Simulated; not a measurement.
**How well the gap of Zr3N4 (R-3m) can be computed**

Aim: a best estimate of the quasiparticle gap of Zr3N4 (R-3m), with each correction and its cost laid out.

Calculated with an electronic-structure code; density functionals, hybrids, G0W0, plane waves, PAW.

### Step 1. The starting structure

It takes space group R-3m (No. 166, trigonal). Conventional cell: a = 3.435 Å, b = 3.435 Å, c = 25.352 Å, α = 90.00°, β = 90.00°, γ = 120.00°. Nearest to Zr lie 7 N at 2.05 to 2.60 Å. Nearest to Zr lie 6 N at 2.29 Å. Nearest to N lie 6 Zr at 2.29 to 2.60 Å. Nearest to N lie 4 Zr at 2.05 to 2.28 Å. Farther neighbours and most contacts between anions are not listed.

The cell and positions are those that the Materials Project relaxed with its own functionals (PBE, PBE+U or r2SCAN), kept fixed.

### Step 2. LDA bands

The cheap functional maps the bands first; the places of the edges decide which points the dearer methods must see.

This step: DFT, LDA, plane waves, PAW; PAW set soft_1.

The input, input.yaml:

```yaml
crystal:
  lattice:
    - [1.7177219876, 0.9917272519, 8.4506936434]
    - [-1.7177219876, 0.9917272519, 8.4506936434]
    - [0.0, -1.9834545038, 8.4506936434]
  atoms:
    - { symbol: Zr, position: [0.22195289, 0.22195289, 0.22195289] }
    - { symbol: Zr, position: [0.77804711, 0.77804711, 0.77804711] }
    - { symbol: Zr, position: [0.0, 0.0, 0.0] }
    - { symbol: "N", position: [0.62178125, 0.62178125, 0.62178125] }
    - { symbol: "N", position: [0.86793999, 0.86793999, 0.86793999] }
    - { symbol: "N", position: [0.13206001, 0.13206001, 0.13206001] }
    - { symbol: "N", position: [0.37821875, 0.37821875, 0.37821875] }
kpoints:
  mp_grid: { grid: [8, 8, 8] }
  band_path:
    path:
      - [[0.0, 0.0, 0.0], [0.5, 0.5, 0.5], [0.82415194, 0.17584806, 0.5]]
      - [[0.5, -0.17584806, 0.17584806], [0.5, 0.0, 0.0], [0.0, 0.0, 0.0], [0.33792403, -0.33792403, 0.0]]
      - [[0.66207597, 0.0, 0.33792403], [0.5, 0.0, 0.5], [0.0, 0.0, 0.0]]
    npoints: 10
hamiltonian:
  xc: lda
  pseudopotentials: { kind: paw, paw: { folder: soft_1 }, xc_functional: pbe }
scf:
  occupations: { method: fermi_dirac, width: 0.02 }
  n_extra_bands: 6
output:
  eigenvalues: true
  write_density: true
  write_potential: true
  elf: true
  volumetric_format: npy
```

The run is started by

```console
dft run input.yaml --threads 4 --pin off --max-ram 138240MiB --backend cuda --events-out ev --progress --plain --runs-dir out --devices 1 --max-vram 26GiB
```

Numbers of over 12 decimals in the logs are rounded to 6 here.

The program printed:

```text
basis.fft_grid_basis auto: the FFT boxes are laid along the combinations [[1, -1, 0], [0, 1, 0], [0, -1, 1]] of the cell's own vectors, 3.435, 8.680 and 3.435 Å long. The dense box has 24×60×24 points. Along the cell's own vectors, as sized, it would have 60×60×60, 6.25 times as many. Of the 12 symmetry operations that the crystal satisfies within crystal.symmetry.tolerance (time reversal apart; of a slab, those that [...]
scf.n_extra_bands = 6 over 28 filled bands (N_el = 56.0): the run solves 34 bands
GPUs: using 1 of 1 available (devices: 1).
Engine: dft, x86_64-unknown-linux-gnu
Pseudopotentials: kind: paw
Pseudopotential: Zr, paw, valence charge 12, recommended cutoff 420 eV (normal), soft_1/Zr.paw
Pseudopotential: N, paw, valence charge 5, recommended cutoff 420 eV (normal), soft_1/N.paw
Functional definition: SPW92
  exchange = slater_x
  correlation = pw_c
device memory: the entry about to start is reckoned to put 3.6 GiB on a device that reports 30.1 GiB free (of which the cap on the GPU budget leaves the run 26.0 GiB)
GPU FFT provider: cuFFT
GPU libraries: cuBLAS 13.8.2, cuFFT 12.4.0, cuSOLVER 12.3.4
Crystal: 7 atoms, lattice volume = 86.375 Å³
Basis set: ecut = 420 eV, 1709 PW (Γ), FFT grids on a1−a2, a2, −a2+a3
Bands: 34, of which v1, the nominal top of the filled ones, is band 28 counted from 1 (27 counted from 0)
Symmetry: 12 space group operations
Space group: R-3m (ITA 166), of the structure as read, at distance tolerance 4.4e-5 Å
k-points: 65 of 512
Non-local potential: Zr, projectors of the file, l = 0: 3, l = 1: 2, l = 2: 2, l = 3: 1
Non-local potential: N, projectors of the file, l = 0: 2, l = 1: 2, l = 2: 1
PAW form: soft (Blöchl's): semilocal exchange-correlation on the pseudo side does not see the compensation charge
PAW frozen core: Zr, regenerated for the run's functional, and the local potential with it (the file was generated under x = pbe(κ = 0.804, μ = 0.219515), c = pbe(β = 0.066725))
PAW frozen core: N, regenerated for the run's functional, and the local potential with it (the file was generated under x = pbe(κ = 0.804, μ = 0.219515), c = pbe(β = 0.066725))
PAW one-centre angular grid: Zr, 590 points (default); XC on 64 Gauss nodes
PAW one-centre angular grid: N, 110 points (default); XC on 64 Gauss nodes
Initial density: superposition of atomic densities (chi_scale 0.1, normalization cell, long waves kept (reshape's long-wave potential 0.20 eV rms))
Initial wavefunctions: pseudopotential atomic-orbital guess
GPU buffer pool allocated for 34560 grid points (all kernels)
GPU transforms: local potential and band sums: pruned to the plane-wave sphere, on 24×60×24
Functional: x = slater, c = lda
SCF iter   1: F=—  HF=-13741.538144 eV  |F-HF|=—  |Δ(HF+E_count)|=         —  Δρ=8.40e-2  dr2=7.69e0  ethr=3.10e-3  ⟨swp⟩=5.8  Hψ=8819  notcnv=0
preconditioner: auto → Resta (q_TF=auto, 2.538 Å⁻¹)  ε∞=3.9  [insulator: Δε(μ)=2.112 eV  Ē_g=16.490 eV  σ=0.020 eV  W_gap=1.00  n_scr=30 (ndim 8)  ℏωp=28.3 eV  f_vac=0.000  D(μ)=0.00/eV (n_scr^D=0)  ε∞_Penn≈3.9]
SCF iter   2: F=—  HF=-13739.863504 eV  |F-HF|=—  |Δ(HF+E_count)|=    1.67e0  Δρ=4.13e-2  dr2=9.20e-1  ethr=3.10e-3  ⟨swp⟩=2.9  Hψ=4245  notcnv=0  defer=109
SCF iter   3: F=—  HF=-13739.689999 eV  |F-HF|=—  |Δ(HF+E_count)|=   1.74e-1  Δρ=1.91e-2  dr2=2.39e-1  ethr=1.64e-3  ⟨swp⟩=2.9  Hψ=3834  notcnv=0  defer=22
SCF iter   4: F=—  HF=-13739.638962 eV  |F-HF|=—  |Δ(HF+E_count)|=   5.10e-2  Δρ=6.25e-3  dr2=3.20e-2  ethr=4.27e-4  ⟨swp⟩=2.1  Hψ=2557  notcnv=0  defer=22
SCF iter   5: F=—  HF=-13739.632551 eV  |F-HF|=—  |Δ(HF+E_count)|=   6.41e-3  Δρ=1.04e-3  dr2=1.18e-3  ethr=5.72e-5  ⟨swp⟩=2.2  Hψ=3321  notcnv=0  defer=22
SCF iter   6: F=—  HF=-13739.632499 eV  |F-HF|=—  |Δ(HF+E_count)|=   5.19e-5  Δρ=4.93e-4  dr2=2.42e-4  ethr=2.11e-6  ⟨swp⟩=2.2  Hψ=3509  notcnv=0  defer=22
SCF iter   7: F=—  HF=-13739.632509 eV  |F-HF|=—  |Δ(HF+E_count)|=   9.58e-6  Δρ=2.11e-4  dr2=4.57e-5  ethr=4.32e-7  ⟨swp⟩=2.0  Hψ=3225  notcnv=0  defer=22
SCF iter   8: F=—  HF=-13739.632556 eV  |F-HF|=—  |Δ(HF+E_count)|=   4.74e-5  Δρ=4.58e-5  dr2=1.92e-6  ethr=8.17e-8  ⟨swp⟩=2.0  Hψ=3083  notcnv=0  defer=22
SCF iter   9: F=-13739.632556 eV  HF=-13739.632556 eV  |F-HF|=1.90e-8  |Δ(HF+E_count)|=   1.14e-7  Δρ=8.50e-6  dr2=6.90e-8  ethr=1.79e-10  ⟨swp⟩=4.7  Hψ=7776  notcnv=0
SCF 1 converged in 9 iterations: F = -13739.632556 eV  dr2 = 6.90e-8
[...]
device memory: the entry about to start is reckoned to put 3.1 GiB on a device that reports 54.8 GiB free (of which the cap on the GPU budget leaves the run 26.0 GiB)
NSCF: frozen V_eff on 73 k-points, pencils in batches of 32, up to order 152
SCF converged after 9 iterations
Free energy (F): -13739.632556 eV
Harris-Foulkes:  -13739.632556 eV  (|F-HF|=1.90e-8)
Internal energy: -13739.632556 eV  (E = F + TS)
E sigma→0 (E₀):  -13739.632556 eV
Fermi energy:    14.456902 eV
--- Per-component energies (eV) ---
  E_band       = -177.329480
  E_kinetic    = 1461.905528
  E_local      = -2231.289803  (includes V_loc(G=0)·N_el)
  E_nonlocal   = 375.778510
  E_hartree    = 720.457793
  E_xc         = -699.171030
  E_vxc        = -851.231643  (∫ρ·V_xc dr)
  E_paw        = -9049.062401  (= ΣΔE_a)
  E_vpaw       = -373.410656  (= ΣTr[D̂ρ^β])
  E_aug_tail   = 0.003404  (compensation charges beyond the density's cutoff)
  E_ewald      = -4319.685935
  E_core_change = 1.431377  (= ΣΔE_core)
  E_smearing   = -0.000000  (= −TS)
  E_closure    = -0.000000  (closes the sum)
  Σ components = -13739.632556   (vs F -13739.632556, Δ=0.00e0)
--- Band table (eV; the first three rows and the last of 65) ---
  k-point 0: bands = [... 24 lower, 11.3016, 12.8157, 12.8157, 13.9586, 15.0587, 15.0587, 15.6978, 16.9021, ... 2 higher]
  k-point 1: bands = [... 24 lower, 11.8994, 12.0297, 12.4678, 13.5341, 15.2988, 15.6157, 15.9934, 16.5922, ... 2 higher]
  k-point 2: bands = [... 24 lower, 11.2617, 12.0972, 12.4555, 12.8974, 15.1484, 16.1996, 16.6653, 16.8030, ... 2 higher]
  k-point 64: bands = [... 24 lower, 12.3794, 12.8813, 12.8813, 13.2462, 15.3030, 15.3030, 15.9316, 16.2917, ... 2 higher]
```

Wall time 9.7 s (1 × NVIDIA H100 80GB HBM3 (shared by 3 runs) with 4 threads of AMD EPYC 7R13 (Zen 3), shared host); peak memory 0.93 GiB; 4.3 s of CPU time.

Numbers from this step:

* filled bands: 28
* gap: 1.038 eV
* valence top at: Γ
* conduction bottom at: F
* least direct gap: 1.100 eV

The gap is indirect, with the least direct gap 0.06 eV higher.

Electronic bands along the path, in eV, zero at the top of the highest nominally filled band:

```
     point  band 25  band 26  band 27  band 28  band 29  band 30  band 31  band 32
         Γ    -2.66    -1.14    -1.14     0.00     1.10     1.10     1.74     2.94
   halfway    -2.12    -1.11    -1.11    -0.29     1.21     1.21     1.85     2.63
         T    -1.58    -1.08    -1.08    -0.71     1.34     1.34     1.97     2.33
   halfway    -2.63    -2.33    -1.28    -1.05     1.92     2.08     2.83     2.97
        H2    -2.57    -2.12    -1.65    -1.20     1.37     1.78     2.00     3.22
jump to H0    -2.57    -2.12    -1.65    -1.20     1.37     1.78     2.00     3.22
   halfway    -2.35    -2.01    -1.28    -1.27     1.52     1.94     2.65     3.03
         L    -2.10    -1.94    -1.48    -1.18     1.23     2.94     3.04     3.23
   halfway    -2.70    -1.86    -1.50    -1.06     1.19     2.24     2.71     2.84
         Γ    -2.66    -1.14    -1.14     0.00     1.10     1.10     1.74     2.94
   halfway    -2.68    -2.43    -1.56    -1.23     1.77     2.05     2.55     3.27
        S0    -2.52    -2.15    -1.62    -1.20     1.36     1.83     1.94     3.24
jump to S2    -2.52    -2.15    -1.62    -1.20     1.36     1.83     1.94     3.24
   halfway    -2.51    -1.78    -1.46    -1.30     1.38     2.33     2.57     3.09
         F    -2.05    -1.54    -1.39    -1.16     1.04     3.13     3.21     3.32
   halfway    -2.92    -1.95    -1.53    -1.20     1.33     2.53     2.75     2.76
         Γ    -2.66    -1.14    -1.14     0.00     1.10     1.10     1.74     2.94
```

Electrostatic potential energy in the ac plane of the conventional cell at fractional y = 0.000, with atoms of Zr and N within 0.2 Å of it. With pseudopotentials it is smooth inside the atoms' cores, unlike the true potential.

Ten even steps from '0' (-43 eV) to '9' (16 eV), each cell a mean:
```
22468999997532
99999999999999
56898877789876
34799999999864
44578999998654
00247999986310
88899999999988
99999887889999
45799888889865
45799999999975
99998877789999
99999999999999
99999988999999
99999877889999
34799999999853
67899887889976
99999888889999
77889999999877
00147999986300
55789999999765
23689988999853
77899877789987
99999999999999
11258999987421
```
Columns run along a (3.4 Å; values clipped at the 3rd and 97th percentile), rows up along c (25.4 Å), edges of the conventional cell, whose origin can differ from the input's. Atoms in or near the plane, at fractional coordinates: Zr at (0.00, 0.22), Zr at (0.00, 0.78), Zr at (0.00, 0.00), N at (0.00, 0.62), N at (0.00, 0.87), N at (0.00, 0.13), N at (0.00, 0.38).

Valence density in the ac plane of the conventional cell at fractional y = 0.000, with atoms of Zr and N within 0.2 Å of it. It is the smooth field of the valence electrons, not physical close to the nuclei.

Values in e/Å³, 24 rows by 14 columns, each cell a mean:
```
2.5 2.3 1.6 0.8 0.3 0.3 0.3 0.3 0.3 0.3 0.4 1.0 1.9 2.4
0.1 0.1 0.1 0.1 0.2 0.2 0.3 0.3 0.3 0.2 0.2 0.1 0.1 0.1
1.7 1.5 0.9 0.5 0.4 0.3 0.4 0.4 0.4 0.3 0.4 0.6 1.2 1.6
2.3 2.1 1.2 0.6 0.3 0.2 0.2 0.2 0.2 0.2 0.4 0.8 1.6 2.2
2.0 1.7 1.1 0.5 0.3 0.3 0.3 0.3 0.3 0.3 0.4 0.7 1.4 1.9
3.6 3.5 2.5 1.2 0.4 0.2 0.2 0.2 0.2 0.3 0.6 1.6 3.0 3.6
0.3 0.3 0.2 0.2 0.2 0.3 0.3 0.3 0.3 0.2 0.2 0.2 0.2 0.3
0.1 0.1 0.1 0.2 0.2 0.4 0.5 0.5 0.4 0.3 0.2 0.1 0.1 0.1
2.0 1.8 1.1 0.6 0.3 0.3 0.3 0.3 0.3 0.3 0.4 0.7 1.4 1.9
1.9 1.7 1.0 0.5 0.3 0.2 0.1 0.1 0.1 0.2 0.3 0.6 1.3 1.8
0.1 0.1 0.1 0.2 0.3 0.4 0.6 0.6 0.5 0.3 0.2 0.2 0.1 0.1
0.0 0.1 0.1 0.1 0.2 0.3 0.4 0.4 0.3 0.2 0.2 0.1 0.1 0.1
0.1 0.1 0.1 0.1 0.2 0.3 0.4 0.5 0.4 0.3 0.2 0.1 0.1 0.1
0.2 0.2 0.2 0.2 0.2 0.4 0.5 0.5 0.4 0.3 0.2 0.2 0.2 0.2
2.4 2.1 1.3 0.6 0.3 0.2 0.1 0.1 0.1 0.2 0.4 0.8 1.6 2.3
1.5 1.3 0.8 0.5 0.3 0.3 0.3 0.3 0.3 0.3 0.3 0.5 1.0 1.4
0.1 0.1 0.1 0.2 0.2 0.3 0.5 0.5 0.4 0.3 0.2 0.1 0.1 0.1
0.6 0.5 0.3 0.2 0.2 0.2 0.3 0.3 0.2 0.2 0.2 0.3 0.4 0.6
3.9 3.9 2.8 1.3 0.5 0.3 0.3 0.3 0.3 0.3 0.7 1.8 3.3 3.9
1.5 1.2 0.7 0.4 0.2 0.2 0.3 0.3 0.3 0.2 0.3 0.5 0.9 1.3
2.8 2.5 1.5 0.7 0.4 0.2 0.2 0.2 0.2 0.3 0.5 0.9 1.9 2.7
1.2 1.0 0.6 0.4 0.3 0.3 0.4 0.4 0.4 0.3 0.3 0.5 0.8 1.1
0.2 0.2 0.1 0.2 0.2 0.3 0.3 0.3 0.3 0.2 0.2 0.1 0.1 0.2
3.1 2.9 2.1 1.0 0.4 0.3 0.2 0.2 0.2 0.3 0.5 1.3 2.5 3.0
```
Columns run along a (3.4 Å), rows up along c (25.4 Å), edges of the conventional cell, whose origin can differ from the input's. Atoms in or near the plane, at fractional coordinates: Zr at (0.00, 0.22), Zr at (0.00, 0.78), Zr at (0.00, 0.00), N at (0.00, 0.62), N at (0.00, 0.87), N at (0.00, 0.13), N at (0.00, 0.38).

### Step 3. LDA+SOC

The many-body steps leave out spin-orbit coupling, so its effect is taken from a two-component run, with twice the bands.

This step: DFT, LDA with spin-orbit coupling, plane waves, PAW; PAW set soft_1.

input.yaml, the sections that differ from step 2:

```yaml
kpoints:
  mp_grid: { grid: [8, 8, 8] }
  band_path:
    path:
      - [0.0, 0.0, 0.0]
      - [0.5, 0.5, 0.5]
      - [0.82415194, 0.17584806, 0.5]
      - [0.5, -0.17584806, 0.17584806]
      - [0.5, 0.0, 0.0]
      - [0.33792403, -0.33792403, 0.0]
      - [0.66207597, 0.0, 0.33792403]
      - [0.5, 0.0, 0.5]
    npoints: 1
hamiltonian:
  xc: lda
  pseudopotentials: { kind: paw_fr, paw: { folder: soft_1 }, xc_functional: pbe }
scf:
  occupations: { method: fermi_dirac, width: 0.02 }
  n_extra_bands: 12
magnetization:
  noncollinear: true
  spin_orbit: true
# crystal, output: as in step 2
```

The program printed:

```text
[...]
GPUs: using 1 of 1 available (devices: 1).
[...]
non-collinear run that drives no moment, with spin-orbit: no starting moment large enough to seed its density (crystal.atoms[].spin), no starting occupations that ask for one, no magnetisation constraint and no magnetic field, so the semilocal B_xc is pinned to zero
[...]
GPU FFT provider: cuFFT
[...]
k-point 0: bands = [... 52 lower, 12.8357, 12.8357, 13.9589, 13.9589, 15.0502, 15.0502, 15.0680, 15.0680, ... 8 higher]
  k-point 1: bands = [... 52 lower, 12.4683, 12.4683, 13.5344, 13.5344, 15.2989, 15.2989, 15.6156, 15.6156, ... 8 higher]
  k-point 2: bands = [... 52 lower, 12.4560, 12.4560, 12.8978, 12.8978, 15.1490, 15.1490, 16.1997, 16.1997, ... 8 higher]
  k-point 64: bands = [... 52 lower, 12.9048, 12.9048, 13.2467, 13.2467, 15.2900, 15.2900, 15.3157, 15.3157, ... 8 higher]
[key lines of the parts left out:]
SCF converged after 9 iterations
Magnetization: |M| = 0.0000 μB,  M = (+0.0000, +0.0000, +0.0000) μB
Free energy (F): -13742.107843 eV
Fermi energy:    14.457508 eV
```

Elapsed: 16 s, on 1 × NVIDIA H100 80GB HBM3 (shared by 3 runs) with 4 threads; peak memory 1.2 GiB; 26 s of CPU time.

This step gave:

| Property | Result |
| --- | --- |
| gap | 1.039 eV |
| valence top at | Γ |
| conduction bottom at | F |
| least direct gap | 1.091 eV |

The gap is that of LDA.

### Step 4. HSE06

The screened hybrid is the usual rung above semilocal functionals: a quarter of exact exchange, cut off beyond a few ångström.

This step: DFT, HSE06, plane waves, PAW; PAW set soft_1.

input.yaml: that of step 3 with these lines changed.

```diff
@@ -14,3 +14,3 @@
 kpoints:
-  mp_grid: { grid: [8, 8, 8] }
+  mp_grid: { grid: [6, 6, 6] }
   band_path:
@@ -27,15 +27,8 @@
 hamiltonian:
-  xc: lda
-  pseudopotentials: { kind: paw_fr, paw: { folder: soft_1 }, xc_functional: pbe }
+  xc: hse06
+  pseudopotentials: { kind: paw, paw: { folder: soft_1 } }
 scf:
-  occupations: { method: fermi_dirac, width: 0.02 }
-  n_extra_bands: 12
-magnetization:
-  noncollinear: true
-  spin_orbit: true
+  occupations: { method: fixed }
+  n_extra_bands: 6
 output:
   eigenvalues: true
-  write_density: true
-  write_potential: true
-  elf: true
-  volumetric_format: npy
```

The program printed:

```text
[...]
GPUs: using 1 of 1 available (devices: 1).
[...]
davidson cushion auto → on  (no smearing: the cushion is to keep the highest requested band from converging to the state above it; pin scf.eigensolver.cushion to override)
[...]
GPU FFT provider: cuFFT
GPU libraries: cuBLAS 13.8.2, cuFFT 12.4.0, cuSOLVER 12.3.4
Crystal: 7 atoms, lattice volume = 86.375 Å³
Basis set: ecut = 420 eV, 1709 PW (Γ), FFT grids on a1−a3, a2−a3, a3
[...]
Fermi energy:    13.810942 eV
[...]
--- Band table (eV; the first three rows and the last of 32) ---
  k-point 0: bands = [... 24 lower, 10.8267, 12.5099, 12.5099, 13.8109, 15.8877, 15.8877, 16.5167, 17.7508, ... 2 higher]
  k-point 1: bands = [... 24 lower, 11.0282, 11.9059, 11.9968, 13.1041, 16.0281, 16.7586, 17.0947, 17.6021, ... 2 higher]
  k-point 2: bands = [... 24 lower, 11.1404, 11.5704, 12.2007, 12.3215, 15.8679, 17.3681, 17.7251, 18.0845, ... 2 higher]
  k-point 31: bands = [... 24 lower, 12.0060, 12.5604, 12.5604, 13.0623, 16.1313, 16.1313, 16.8134, 17.3138, ... 2 higher]
[key lines of the parts left out:]
Free energy (F): -14104.978821 eV
```

It took 32 s on 1 × NVIDIA H100 80GB HBM3 (shared by 3 runs) with 4 threads; peak memory 2.1 GiB; 83 s of CPU time.

Numbers from this step:

| Property | Result |
| --- | --- |
| gap | 1.924 eV |
| valence top at | Γ |
| conduction bottom at | F |
| least direct gap | 2.077 eV |

The gap stands +0.89 eV against LDA.

### Step 5. PBE0

PBE0 differs from HSE06 by long-range exchange, so the pair shows what that tail is worth.

This step: DFT, PBE0, plane waves, PAW; PAW set soft_1.

input.yaml: that of step 4 with these lines changed.

```diff
@@ -27,3 +27,3 @@
 hamiltonian:
-  xc: hse06
+  xc: pbe0
   pseudopotentials: { kind: paw, paw: { folder: soft_1 } }
```

The program printed:

```text
[...]
GPUs: using 1 of 1 available (devices: 1).
[...]
GPU FFT provider: cuFFT
GPU libraries: cuBLAS 13.8.2, cuFFT 12.4.0, cuSOLVER 12.3.4
Crystal: 7 atoms, lattice volume = 86.375 Å³
Basis set: ecut = 420 eV, 1709 PW (Γ), FFT grids on a1−a3, a2−a3, a3
Bands: 34, of which v1, the nominal top of the filled ones, is band 28 counted from 1 (27 counted from 0)
Symmetry: 12 space group operations
[...]
k-points: 32 of 216
[...]
Fermi energy:    13.474107 eV
[...]
--- Band table (eV; the first three rows and the last of 32) ---
  k-point 0: bands = [... 24 lower, 10.4413, 12.1683, 12.1683, 13.4741, 16.2366, 16.2366, 16.8705, 18.1194, ... 2 higher]
  k-point 1: bands = [... 24 lower, 10.6494, 11.5373, 11.6419, 12.7570, 16.3811, 17.1260, 17.4654, 17.9815, ... 2 higher]
  k-point 2: bands = [... 24 lower, 10.7639, 11.2009, 11.8352, 11.9595, 16.2226, 17.7428, 18.1031, 18.4702, ... 2 higher]
  k-point 31: bands = [... 24 lower, 11.6337, 12.2198, 12.2198, 12.7109, 16.4865, 16.4865, 17.1790, 17.6933, ... 2 higher]
[key lines of the parts left out:]
Free energy (F): -14104.376327 eV
```

Elapsed: 33 s, on 1 × NVIDIA H100 80GB HBM3 (shared by 3 runs) with 4 threads; peak memory 2.1 GiB.

Numbers from this step:

| Item | Value |
| --- | --- |
| gap | 2.616 eV |
| valence top at | Γ |
| conduction bottom at | F |
| least direct gap | 2.763 eV |

The gap stands +1.58 eV against LDA.

(Continued in part 2 of 3.)

[Paths, hosts, dates, memory and timing lines, banners, echoed tables and standing remarks are left out of the program output.]

[Logs are printed without paths, hosts, clocks, repeated set-up lines and the standing remarks that a program may print on its own settings, such as how far it seeks lower states.]

[Runs of the session that timed out or met a known fault of the program may be left out.]

[Cells called generated may have been cut or substituted from an entry of the Crystallography Open Database or the Materials Project.]

[Hosts, paths, dates, database ids (printed as entryN), source tags and the programs' standing remarks are cut or masked in the printed files.]
